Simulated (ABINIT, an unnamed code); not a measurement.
## Au (Gold): electron-phonon coupling

Aim: phonons of metallic Au (Gold) and how strongly they couple to the electrons.

Calculated with ABINIT 10.8.3; DFT PBE, scalar-relativistic, plane waves, PseudoDojo norm-conserving pseudopotentials.

The database entry behind the starting cell differs from later determinations by our own check (0.1 to 0.3 % short, probably kX units), so it need not match the best structure at ambient conditions.

## 1. Set-up

Symmetry: Fm-3m, No. 225, cubic system. The conventional cell has a = 4.070 Å, b = 4.070 Å, c = 4.070 Å, α = 90.00°, β = 90.00°, γ = 90.00°. Au has 12 Au at 2.88 Å nearest.

## 2. A first look

A first run with smearing and empty bands tells whether the crystal has a gap, which decides between fixed occupations and smearing later on.

Contents of probe.abi:

```
# ground state
tolvrs 1.0d-08
prtden 1
prtwf 1

# basis, mesh and filling
ecut 32.0
ngkpt 8 8 8
nshiftk 1
shiftk 0.0 0.0 0.0
istwfk *1
occopt 7
tsmear 0.005
nband 16
nstep 100
diemac 9.0
prtebands 0
prtgsr 0

# cell and atoms
acell 5.4384893 5.4384893 5.4384893
rprim 
    0.0 0.7071067812 0.7071067812
    0.7071067812 0.0 0.7071067812
    0.7071067812 0.7071067812 0.0
ntypat 1
znucl 79
natom 1
typat 1
xred 
    0.0 0.0 0.0
pp_dirpath "./pseudo"
pseudos "Au.upf"
```

Launch:

```sh
OMP_NUM_THREADS=1 mpirun -n 8 abinit probe.abi > probe.log
```

Numbers of over 12 decimals in the logs are rounded to 6 here.

probe.abo, the main output file:

```text
[banners, grids, parts of the stress and lines that vanish by symmetry left out]
- input  file    -> probe.abi
- output file    -> probe.abo
- root for input  files -> probei
[...]
Symmetries : space group Fm -3 m (#225); Bravais cF (face-center cubic)
[...]
mpw =         995          nfft =       27000          nkpt =          29
[...]
== DATASET  1 ==================================================================
[...]
cutoff_energies: {ecut:  32.0, pawecutdg:  -1.0, }
[...]
ETOT  1  -148.15218430651    -1.482E+02 9.066E-02 5.043E+01
 ETOT  2  -148.18402116933    -3.184E-02 1.666E-02 4.402E+01
 ETOT  3  -148.19654722111    -1.253E-02 7.134E-03 3.386E-02
 ETOT  4  -148.19656529766    -1.808E-05 1.275E-03 2.920E-04
 ETOT  5  -148.19656534458    -4.692E-08 3.760E-04 1.053E-05
 ETOT  6  -148.19656534679    -2.207E-09 6.185E-04 4.330E-08
 ETOT  7  -148.19656534680    -1.563E-11 9.776E-05 3.915E-10
 At SCF step    7       vres2   =  3.92E-10 < tolvrs=  1.00E-08 =>converged.
[...]
sigma(1 1)= -3.29578632E-04  sigma(3 2)=  0.00000000E+00
  sigma(2 2)= -3.29578632E-04  sigma(3 1)=  0.00000000E+00
  sigma(3 3)= -3.29578632E-04  sigma(2 1)=  0.00000000E+00
[...]
convergence: {deltae: -1.563E-11, res2:  3.915E-10, residm:  9.776E-05, diffor: null, }
etotal    :  -1.48196565E+02
[...]
sigma(1 1)= -3.29578632E-04  sigma(3 2)=  0.00000000E+00
  sigma(2 2)= -3.29578632E-04  sigma(3 1)=  0.00000000E+00
  sigma(3 3)= -3.29578632E-04  sigma(2 1)=  0.00000000E+00
[...]
- sigma(1 1)= -9.69653812E+00  sigma(3 2)=  0.00000000E+00
- sigma(2 2)= -9.69653812E+00  sigma(3 1)=  0.00000000E+00
- sigma(3 3)= -9.69653812E+00  sigma(2 1)=  0.00000000E+00
[...]
fcart     -0.0000000000E+00 -0.0000000000E+00 -0.0000000000E+00
           strten     -3.2957863190E-04 -3.2957863190E-04 -3.2957863190E-04
================================================================================

[key lines of the parts left out:]
pressure_GPa:   9.6965E+00
```

It took 2.5 s on 8 MPI ranks of INTEL XEON PLATINUM 8581C at 2.30GHz (Emerald Rapids), shared host.

This step gave:

| Item | Value |
| --- | --- |
| volume per atom | 16.85 Å³ |
| pressure | 9.697 GPa |
| gap on the k-mesh | 0 eV |

No gap opens on this mesh, so smearing is kept; the printed pressure holds the stress of the finite basis too.

## 3. Relaxing the cell and atoms

The harmonic expansion needs vanishing forces, and a free crystal bears no stress, so cell and atoms are brought to rest. Stress is more sensitive to the basis than forces are: the last 3 Ha under the cutoff are smoothed with ecutsm, and the cutoff is raised above that of the later runs.

Contents of relax.abi:

```
# relaxation
ionmov 2
optcell 2
dilatmx 1.08
ntime 40
tolmxf 1.0d-05
tolvrs 1.0d-14
prtwf 0
prtden 0
chksymtnons 0

# basis, mesh and filling
ecut 40.0
ecutsm 3.0
ngkpt 12 12 12
nshiftk 1
shiftk 0.0 0.0 0.0
istwfk *1
occopt 7
tsmear 0.01
nband 16
nstep 100
diemac 1000000.0
prtebands 0
prtgsr 0

# cell and atoms
acell 5.4384893 5.4384893 5.4384893
rprim 
    0.0 0.7071067812 0.7071067812
    0.7071067812 0.0 0.7071067812
    0.7071067812 0.7071067812 0.0
ntypat 1
znucl 79
natom 1
typat 1
xred 
    0.0 0.0 0.0
pp_dirpath "./pseudo"
pseudos "Au.upf"
```

Launch:

```sh
OMP_NUM_THREADS=1 mpirun -n 8 abinit relax.abi > relax.log
```

relax.abo, the main output file:

```text
[banners, grids, parts of the stress and lines that vanish by symmetry left out]
- input  file    -> relax.abi
- output file    -> relax.abo
- root for input  files -> relaxi
[...]
Symmetries : space group Fm -3 m (#225); Bravais cF (face-center cubic)
[...]
mpw =        1759          nfft =       46656          nkpt =          72
[...]
== DATASET  1 ==================================================================
[...]
cutoff_energies: {ecut:  40.0, pawecutdg:  -1.0, }
[...]
ETOT  1  -148.15362774648    -1.482E+02 1.147E-01 8.338E+01
 ETOT  2  -148.18870243684    -3.507E-02 2.884E-02 5.802E+01
 ETOT  3  -148.19837634269    -9.674E-03 2.407E-03 9.040E-03
 ETOT  4  -148.19837891065    -2.568E-06 2.090E-03 6.115E-04
 ETOT  5  -148.19837896691    -5.626E-08 4.097E-03 6.426E-06
[...]
At SCF step    9       vres2   =  7.63E-16 < tolvrs=  1.00E-14 =>converged.
[...]
sigma(1 1)= -3.54797171E-04  sigma(3 2)=  0.00000000E+00
  sigma(2 2)= -3.54797171E-04  sigma(3 1)=  0.00000000E+00
  sigma(3 3)= -3.54797171E-04  sigma(2 1)=  0.00000000E+00
[...]
convergence: {deltae:  1.535E-12, res2:  7.632E-16, residm:  1.415E-04, diffor: null, }
etotal    :  -1.48198379E+02
[...]
ETOT  1  -148.17156881499    -1.482E+02 2.767E-04 1.795E+02
[...]
At SCF step   10       vres2   =  4.47E-17 < tolvrs=  1.00E-14 =>converged.
[...]
sigma(1 1)= -1.58010038E-04  sigma(3 2)=  0.00000000E+00
  sigma(2 2)= -1.58010038E-04  sigma(3 1)=  0.00000000E+00
  sigma(3 3)= -1.58010038E-04  sigma(2 1)=  0.00000000E+00
[...]
convergence: {deltae:  1.791E-12, res2:  4.469E-17, residm:  5.384E-06, diffor: null, }
etotal    :  -1.48199308E+02
[...]
ETOT  1  -148.17858375109    -1.482E+02 8.449E-05 1.333E+02
[...]
At SCF step   10       vres2   =  5.10E-17 < tolvrs=  1.00E-14 =>converged.
[...]
sigma(1 1)= -1.77020439E-05  sigma(3 2)=  0.00000000E+00
  sigma(2 2)= -1.77020439E-05  sigma(3 1)=  0.00000000E+00
  sigma(3 3)= -1.77020439E-05  sigma(2 1)=  0.00000000E+00
[...]
convergence: {deltae:  8.129E-12, res2:  5.097E-17, residm:  1.596E-05, diffor: null, }
etotal    :  -1.48199581E+02
[...]
ETOT  1  -148.19923971133    -1.482E+02 1.585E-05 2.190E+00
[...]
At SCF step    9       vres2   =  3.55E-17 < tolvrs=  1.00E-14 =>converged.
[...]
sigma(1 1)= -1.10583662E-06  sigma(3 2)=  0.00000000E+00
  sigma(2 2)= -1.10583662E-06  sigma(3 1)=  0.00000000E+00
  sigma(3 3)= -1.10583662E-06  sigma(2 1)=  0.00000000E+00
[...]
convergence: {deltae:  6.452E-12, res2:  3.545E-17, residm:  1.817E-06, diffor: null, }
etotal    :  -1.48199585E+02
[...]
ETOT  1  -148.19958299341    -1.482E+02 1.536E-06 9.742E-03
[...]
ETOT  7  -148.19958452630     3.212E-12 2.343E-06 2.824E-14
 ETOT  8  -148.19958452630    -7.390E-13 6.271E-07 6.042E-17
 At SCF step    8       vres2   =  6.04E-17 < tolvrs=  1.00E-14 =>converged.
[...]
sigma(1 1)= -8.72321087E-09  sigma(3 2)=  0.00000000E+00
  sigma(2 2)= -8.72321089E-09  sigma(3 1)=  0.00000000E+00
  sigma(3 3)= -8.72321088E-09  sigma(2 1)=  0.00000000E+00
[...]
convergence: {deltae: -7.390E-13, res2:  6.042E-17, residm:  6.271E-07, diffor: null, }
etotal    :  -1.48199585E+02
[...]
At Broyd/MD step   5, gradients are converged :
[...]
sigma(1 1)= -8.72321087E-09  sigma(3 2)=  0.00000000E+00
  sigma(2 2)= -8.72321089E-09  sigma(3 1)=  0.00000000E+00
  sigma(3 3)= -8.72321088E-09  sigma(2 1)=  0.00000000E+00
[...]
- sigma(1 1)= -2.56645724E-04  sigma(3 2)=  0.00000000E+00
- sigma(2 2)= -2.56645725E-04  sigma(3 1)=  0.00000000E+00
- sigma(3 3)= -2.56645725E-04  sigma(2 1)=  0.00000000E+00
[...]
fcart     -0.0000000000E+00 -0.0000000000E+00 -0.0000000000E+00
           strten     -8.7232108689E-09 -8.7232108897E-09 -8.7232108828E-09
================================================================================

[key lines of the parts left out:]
pressure_GPa:   2.5665E-04
Total energy (etotal) [Ha]= -1.48199584526296E+02
```

It took 29 s on 8 MPI ranks; 3.8 min of CPU time.

Relaxation path:

```tsv
step	energy less that of the first step (eV)	largest force (eV/Å)	volume (Å³)
1	0.0000	0.0000	16.85
2	-0.0253	0.0000	17.40
3	-0.0327	0.0000	17.87
4	-0.0328	0.0000	17.93
5	-0.0328	0.0000	17.94
```

```tsv
conventional cell, symmetrised	before	after	change
a (Å)	4.070	4.155	+2.1 %
b (Å)	4.070	4.155	+2.1 %
c (Å)	4.070	4.155	+2.1 %
volume (Å³/atom)	16.85	17.94	+6.4 %
```

Final coordinates:

```xyz
1
Lattice="0.0000 2.0776 2.0776 2.0776 0.0000 2.0776 2.0776 2.0776 0.0000" Properties=species:S:1:pos:R:3 pbc="T T T"
Au    0.0000    0.0000    0.0000
```

Numbers from this step:

| Property | Result |
| --- | --- |
| volume per atom | 17.94 Å³ |
| pressure | 2.57e-4 GPa |

The volume changes by +6.4 % in this run and stands +6.4 % from the first cell.

## 4. Self-consistent run for the response

First-order wavefunctions inherit every error of the ground state, hence the very tight tolvrs. Smearing stays on, as the first look found no gap above 0.3 eV.

Contents of gs.abi:

```
# ground state
tolvrs 1.0d-16
prtden 1
prtwf 1

# basis, mesh and filling
ecut 32.0
ngkpt 12 12 12
nshiftk 1
shiftk 0.0 0.0 0.0
istwfk *1
occopt 7
tsmear 0.01
nband 16
nstep 100
diemac 1000000.0
prtebands 0
prtgsr 0

# cell and atoms
acell 5.552466085 5.552466085 5.552466085
rprim 
    0.0 0.7071067812 0.7071067812
    0.7071067812 0.0 0.7071067812
    0.7071067812 0.7071067812 0.0
ntypat 1
znucl 79
natom 1
typat 1
xred 
    0.0 0.0 0.0
pp_dirpath "./pseudo"
pseudos "Au.upf"
```

Launch:

```sh
OMP_NUM_THREADS=1 mpirun -n 8 abinit gs.abi > gs.log
```

gs.abo, the main output file:

```text
[banners, grids, parts of the stress and lines that vanish by symmetry left out]
- input  file    -> gs.abi
- output file    -> gs.abo
- root for input  files -> gsi
[...]
Symmetries : space group Fm -3 m (#225); Bravais cF (face-center cubic)
[...]
mpw =        1063          nfft =       27000          nkpt =          72
[...]
== DATASET  1 ==================================================================
[...]
cutoff_energies: {ecut:  32.0, pawecutdg:  -1.0, }
[...]
ETOT  1  -148.15795148454    -1.482E+02 1.160E-01 4.964E+01
 ETOT  2  -148.18763233412    -2.968E-02 1.153E-02 3.805E+01
 ETOT  3  -148.19908999351    -1.146E-02 2.433E-03 9.836E-03
 ETOT  4  -148.19909351849    -3.525E-06 1.251E-03 3.403E-04
 ETOT  5  -148.19909357246    -5.397E-08 5.220E-04 5.396E-06
[...]
ETOT  9  -148.19909357298     1.648E-12 1.067E-04 4.092E-15
 ETOT 10  -148.19909357298    -1.990E-12 2.242E-05 1.429E-17
 At SCF step   10       vres2   =  1.43E-17 < tolvrs=  1.00E-16 =>converged.
[...]
sigma(1 1)=  5.32752293E-05  sigma(3 2)=  0.00000000E+00
  sigma(2 2)=  5.32752293E-05  sigma(3 1)=  0.00000000E+00
  sigma(3 3)=  5.32752293E-05  sigma(2 1)=  0.00000000E+00
[...]
convergence: {deltae: -1.990E-12, res2:  1.429E-17, residm:  2.242E-05, diffor: null, }
etotal    :  -1.48199094E+02
[...]
sigma(1 1)=  5.32752293E-05  sigma(3 2)=  0.00000000E+00
  sigma(2 2)=  5.32752293E-05  sigma(3 1)=  0.00000000E+00
  sigma(3 3)=  5.32752293E-05  sigma(2 1)=  0.00000000E+00
[...]
- sigma(1 1)=  1.56741136E+00  sigma(3 2)=  0.00000000E+00
- sigma(2 2)=  1.56741136E+00  sigma(3 1)=  0.00000000E+00
- sigma(3 3)=  1.56741136E+00  sigma(2 1)=  0.00000000E+00
[...]
fcart     -0.0000000000E+00 -0.0000000000E+00 -0.0000000000E+00
           strten      5.3275229305E-05  5.3275229305E-05  5.3275229305E-05
================================================================================

[key lines of the parts left out:]
pressure_GPa:  -1.5674E+00
```

The job ended after 5 s (8 MPI ranks).

This step gave:

```yaml
pressure: -1.567 GPa
```

The cell stands at -1.6 GPa: the relaxation ran with a smoothed and higher cutoff, and the difference is a stress of the finite basis.

(Part 1 of 6 ends here.)

[Host names and launcher messages were left out of these logs when they were recorded.]

[Logs are printed without paths, hosts, clocks, repeated set-up lines and the standing remarks that a program may print on its own settings, such as how far it seeks lower states.]

[Hosts, paths, dates, database ids (printed as entryN), source tags and the programs' standing remarks are cut or masked in the printed files.]
